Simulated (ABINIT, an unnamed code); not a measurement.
# AlN (P6_3/mmc): G0W0 with ABINIT, start to end, part 3 of 3

How does a plane-wave GW calculation on AlN (P6_3/mmc) run from the first input to the gap?

ABINIT 10.8.3.22 (patched build); LDA and many-body steps on it, plane waves. Known limits of the many-body steps: not at the basis limit; coarse k mesh.

So far. Step 3 (Bands along the symmetry lines): The gap is 3.298 eV, as in the run before at this level. Step 4 (Empty states on the mesh, 3×3×2 mesh, 78 bands): On this mesh the gap is 3.298 eV.

### Step 5. Screening, 3×3×2 mesh, 72 bands, screening to 176.9 eV

The RPA dielectric matrix is built and inverted for each q.

This step: RPA screening on LDA, plane waves, norm-conserving pseudopotentials.

Input file run.abi:

```
acell 3*1.0 Angstrom
rprim 
  3.312115741816 -0.000000000004 0.000000000000
  -1.656057870905 2.868376372688 0.000000000000
  0.000000000000 0.000000000000 4.187563000000
ntypat 2
znucl 13 7
natom 4
typat 1 1 2 2
xred 
  0.333333333333 0.666666666667 0.750000000000
  0.666666666667 0.333333333333 0.250000000000
  0.333333333333 0.666666666667 0.250000000000
  0.666666666667 0.333333333333 0.750000000000
pp_dirpath "pseudos"
pseudos "Al.upf, N.upf"
ecut 36
ngkpt 3 3 2
nshiftk 1
shiftk 0 0 0
kptopt 1
chksymbreak 0
istwfk *1
occopt 1
irdwfk 1
optdriver 3
nband 72
ecuteps 6.5
inclvkb 2
awtr 1
symchi 1
indata_prefix "in"
outdata_prefix "out"
tmpdata_prefix "tmp"
```

Run with:

```sh
abinit run.abi > log
```

Numbers of over 12 decimals in the logs are rounded to 6 here.

What it wrote:

```text
.Version 10.8.3.22 of ABINIT. v10.8.2 released Aug 2026.

 Symmetries : space group P6_3/m m c (#194); Bravais hP (primitive hexag.)
[... echo of the input left out ...]
== DATASET  1 ==================================================================
-   mpi_nproc: 1, omp_nthreads: -1 (-1 if OMP is not activated)

--- !DatasetInfo
iteration_state: {dtset: 1, }
dimensions: {natom: 4, nkpt: 6, mband: 72, nsppol: 1, nspinor: 1, nspden: 1, mpw: 2794, }
cutoff_energies: {ecut:  36.0, pawecutdg:  -1.0, }
electrons: {nelect:   1.60000000E+01, charge:   0.00000000E+00, occopt:   1.00000000E+00, tsmear:   1.00000000E-02, }

 SCREENING: Calculation of the susceptibility and dielectric matrices

 Based on a program developped by R.W. Godby, V. Olevano, G. Onida, and L. Reining.
 Incorporated in ABINIT by V. Olevano, G.-M. Rignanese, and M. Torrent.
.Using double precision arithmetic ; gwpc =  8

[... cell and pseudopotentials left out ...]
--------------------------------------------------------------------------------

 ==== K-mesh for the wavefunctions ====
 Number of points in the irreducible wedge :     6
[... list of points left out ...]
 Together with 24 symmetry operations and time-reversal symmetry
 yields    18 points in the full Brillouin Zone.

 ==== Q-mesh for the screening function ====
 Number of points in the irreducible wedge :     6
[... list of points left out ...]
 Together with 24 symmetry operations and time-reversal symmetry
 yields    18 points in the full Brillouin Zone.

 setmesh: FFT mesh size selected  =    24x   24x   32
          total number of points  =        18432

 vcoul_init : cutoff-mode = AUXILIARY_FUNCTION
 q-points for optical limit:   1
     1)      0.000010    0.000020    0.000030

- screening: taking advantage of time-reversal symmetry
- Maximum band index for partially occupied states nbvw = 8
- Remaining bands to be divided among processors   nbcw = 64
- Number of bands treated by each node ~64

 Number of electrons calculated from density =   16.0000; Expected =   16.0000
 average of density, n =  0.059596
 r_s =    1.5882
 omega_plasma =   23.5486 [eV]

 calculating chi0 at frequencies [eV] :
  1    0.000000E+00    0.000000E+00
  2    0.000000E+00    2.354864E+01

--------------------------------------------------------------------------------
  q-point number  1        q = ( 0.000000, 0.000000, 0.000000) [r.l.u.]
--------------------------------------------------------------------------------
[... chi0 elements left out ...]
 For q-point:  0.000010 0.000020 0.000030
  dielectric constant =   4.8842
  dielectric constant without local fields =   5.3643

  Average fulfillment of the sum rule on Im[epsilon] for q-point    1 :     70.52  [%]
[... wings left out ...]
  q-point number  2        q = ( 0.333333, 0.000000, 0.000000) [r.l.u.]
--------------------------------------------------------------------------------
[... chi0 elements left out ...]
  Average fulfillment of the sum rule on Im[epsilon] for q-point    2 :     78.58  [%]

 [... 4 further q-points ...]
```

This step gave:

```yaml
eps_infinity_with_local_fields_on_this_mesh_along_the_program_s_q_direction: 4.884
the_same_without_local_fields: 5.364
plasma_frequency: 23.55 eV
plane_waves_in_the_screening_matrix: 225
```

Local fields lower ε∞ by 9 %. On a Γ-centred mesh this coarse the value itself is usually too large, while a short band sum pulls it down.

### Step 6. Self-energy, 3×3×2 mesh, 72 bands, screening to 176.9 eV

The self-energy is evaluated for the states that the input lists, and the levels follow from it, in one-shot runs by the linearised quasiparticle equation.

This step: G0W0 on LDA, plane waves, norm-conserving pseudopotentials.

run.abi: that of step 5 with these lines changed.

```diff
@@ -25,8 +25,15 @@
 irdwfk 1
-optdriver 3
+optdriver 4
 nband 72
+gwcalctyp 0
+ecutsigx 36
+symsigma 1
+nkptgw 1
+kptgw 
+  0.0000000000 0.0000000000 0.0000000000
+bdgw 
+  6 10
 ecuteps 6.5
-inclvkb 2
-awtr 1
-symchi 1
+irdscr 1
+ppmodel 1
 indata_prefix "in"
```

Run with:

```sh
abinit run.abi > log
```

What it wrote:

```text
.Version 10.8.3.22 of ABINIT. v10.8.2 released Aug 2026.

 Symmetries : space group P6_3/m m c (#194); Bravais hP (primitive hexag.)
[... echo of the input left out ...]
== DATASET  1 ==================================================================
-   mpi_nproc: 1, omp_nthreads: -1 (-1 if OMP is not activated)

--- !DatasetInfo
iteration_state: {dtset: 1, }
dimensions: {natom: 4, nkpt: 6, mband: 72, nsppol: 1, nspinor: 1, nspden: 1, mpw: 2794, }
cutoff_energies: {ecut:  36.0, pawecutdg:  -1.0, }
electrons: {nelect:   1.60000000E+01, charge:   0.00000000E+00, occopt:   1.00000000E+00, tsmear:   1.00000000E-02, }

 SIGMA: Calculation of the GW corrections

 Based on a program developped by R.W. Godby, V. Olevano, G. Onida, and L. Reining.
 Incorporated in ABINIT by V. Olevano, G.-M. Rignanese, and M. Torrent.
.Using double precision arithmetic ; gwpc =  8

[... cell and pseudopotentials left out ...]
--------------------------------------------------------------------------------

 ==== K-mesh for the wavefunctions ====
 Number of points in the irreducible wedge :     6
[... list of points left out ...]
 Together with 24 symmetry operations and time-reversal symmetry
 yields    18 points in the full Brillouin Zone.

 ==== Q-mesh for screening function ====
 Number of points in the irreducible wedge :     6
[... list of points left out ...]
 Together with 24 symmetry operations and time-reversal symmetry
 yields    18 points in the full Brillouin Zone.

 vcoul_init : cutoff-mode = AUXILIARY_FUNCTION
 q-points for optical limit:   1
     1)      0.000010    0.000020    0.000030
 setmesh: FFT mesh size selected  =    36x   36x   48
          total number of points  =        62208

 Number of electrons calculated from density =   16.0000; Expected =   16.0000
 average of density, n =  0.059596
 r_s =    1.5882
 omega_plasma =   23.5486 [eV]

 === KS Band Gaps ===
  >>>> For spin  1
   Minimum direct gap =   3.2978 [eV], located at k-point      :   0.0000  0.0000  0.0000
   Fundamental gap    =   3.2978 [eV], Top of valence bands at :   0.0000  0.0000  0.0000
                                       Bottom of conduction at :   0.0000  0.0000  0.0000
 SIGMA fundamental parameters:
 PLASMON POLE MODEL  1
 number of plane-waves for SigmaX                 2763
 number of plane-waves for SigmaC and W            225
 number of plane-waves for wavefunctions          2763
 number of bands                                    72
 number of independent spin polarizations            1
 number of spinorial components                      1
 number of k-points in IBZ                           6
 number of q-points in IBZ                           6
 number of symmetry operations                      24
 number of k-points in BZ                           18
 number of q-points in BZ                           18
 number of frequencies for dSigma/dE                 9
 frequency step for dSigma/dE [eV]                0.25
 number of omega for Sigma on real axis              0
 max omega for Sigma on real axis  [eV]           0.00
 zcut for avoiding poles [eV]                     0.10

 EPSILON^-1 parameters (SCR file):
 dimension of the eps^-1 matrix on file            225
 dimension of the eps^-1 matrix used               225
 number of plane-waves for wavefunctions          2763
 number of bands                                    72
 number of q-points in IBZ                           6
 number of frequencies                               2
 number of real frequencies                          1
 number of imag frequencies                          1

 matrix elements of self-energy operator (all in [eV])

 Perturbative Calculation

--- !SelfEnergy_ee
iteration_state: {dtset: 1, }
kpoint     : [   0.000,    0.000,    0.000, ]
spin       : 1
KS_gap     :    3.298
QP_gap     :    4.508
Delta_QP_KS:    1.210
data: !SigmaeeData |
     Band     E0 <VxcDFT>   SigX SigC(E0)      Z dSigC/dE  Sig(E)    E-E0       E
        6   5.877 -16.550 -20.610   3.432   0.791  -0.264 -17.047  -0.497   5.380
        7   5.877 -16.550 -20.610   3.432   0.791  -0.264 -17.047  -0.497   5.380
        8   7.479 -17.371 -20.916   3.162   0.793  -0.261 -17.674  -0.303   7.175
        9  10.777 -12.544  -7.617  -3.817   0.817  -0.224 -11.637   0.907  11.683
       10  11.740 -10.531  -5.315  -4.084   0.830  -0.205  -9.591   0.939  12.679

== END DATASET(S) ==============================================================
================================================================================

 -outvars: echo values of variables after computation  --------
           etotal      0.0000000000E+00
            nband          72
             nkpt           6
          spgroup         194
 [... the other variables as echoed above ...]

 Calculation completed.
```

Numbers from this step:

```yaml
g0w0_gap_on_the_points_computed: 4.508 eV
starting_gap_on_the_mesh: 3.298 eV
k_of_the_valence_top: 0, 0, 0
k_of_the_conduction_bottom: 0, 0, 0
z_at_the_valence_top: 0.793
z_at_the_conduction_bottom: 0.817
least_direct_g0w0_gap_on_the_computed_points: 4.508 eV
```

The gap on the mesh goes from 3.30 eV to 4.51 eV, a correction of +1.21 eV.

Limits: finite bands, cutoff and mesh; coarse k mesh. v1 is the top filled band, c1 the lowest empty one. Levels before and after the correction, in eV, zero at the valence-band top of each column:

|  | conduction bottom | valence top |
| --- | --- | --- |
| Kohn-Sham | 3.30 | 0.00 |
| G0W0 | 4.51 | 0.00 |

```
             level  energy (eV)
Kohn-Sham  Γ v3-v2       -1.602
Kohn-Sham     Γ v1        0.000
Kohn-Sham     Γ c1        3.298
Kohn-Sham     Γ c2        4.261
     G0W0  Γ v3-v2       -1.795
     G0W0     Γ v1        0.000
     G0W0     Γ c1        4.508
     G0W0     Γ c2        5.504
```

### Step 8. Summary of results

| Quantity | Value |
| --- | --- |
| LDA gap | 3.30 eV, direct |
| G0W0 gap on the mesh | 4.51 eV |
| GW settings | 3×3×2 mesh, 72 bands, screening to 176.9 eV, Godby-Needs plasmon pole |
| known limits | not at the basis limit; coarse k mesh |

In words: G0W0 moves the gap on the mesh from 3.30 eV to 4.51 eV (+1.21 eV), with Z of 0.79 and 0.82 at the edges. Local fields lower the RPA ε∞ on this mesh from 5.36 to 4.88; a Γ-centred mesh this coarse tends to raise both, most where the direct gap is narrow, while a short band sum lowers them. Only 1 of the mesh's irreducible points was corrected, so a valley elsewhere could overtake. The dearest step here is «bands along the symmetry lines». Bands and cutoff are finite, so the gap is not at the basis limit. The miss can reach some tenths of an eV and take either sign; the mesh is an error of its own. In the G0W0 run levels were corrected at 1 k point alone, so a gap called «on the mesh» is the least over those, and an edge elsewhere would be missed. The 3×3×2 mesh is coarse for this cell, which bears on the long-range parts of exchange and screening.

[Paths, hosts, dates, memory and timing lines, banners, echoed tables and standing remarks are left out of the program output.]

[Logs are printed without paths, hosts, clocks, repeated set-up lines and the standing remarks that a program may print on its own settings, such as how far it seeks lower states.]

[Runs of the session that timed out or met a known fault of the program may be left out.]

[Hosts, paths, dates, database ids (printed as entryN), source tags and the programs' standing remarks are cut or masked in the printed files.]

[G0W0 gaps are taken among the corrected bands and points alone; a level outside them can change the order at an edge.]

[Where the unnamed code stands beside ABINIT at settings called matched, ABINIT's density can come from a denser mesh and the files from another edition; pairs whose starting gaps differed by over 0.03 eV were left out, so agreement reads better than it is.]
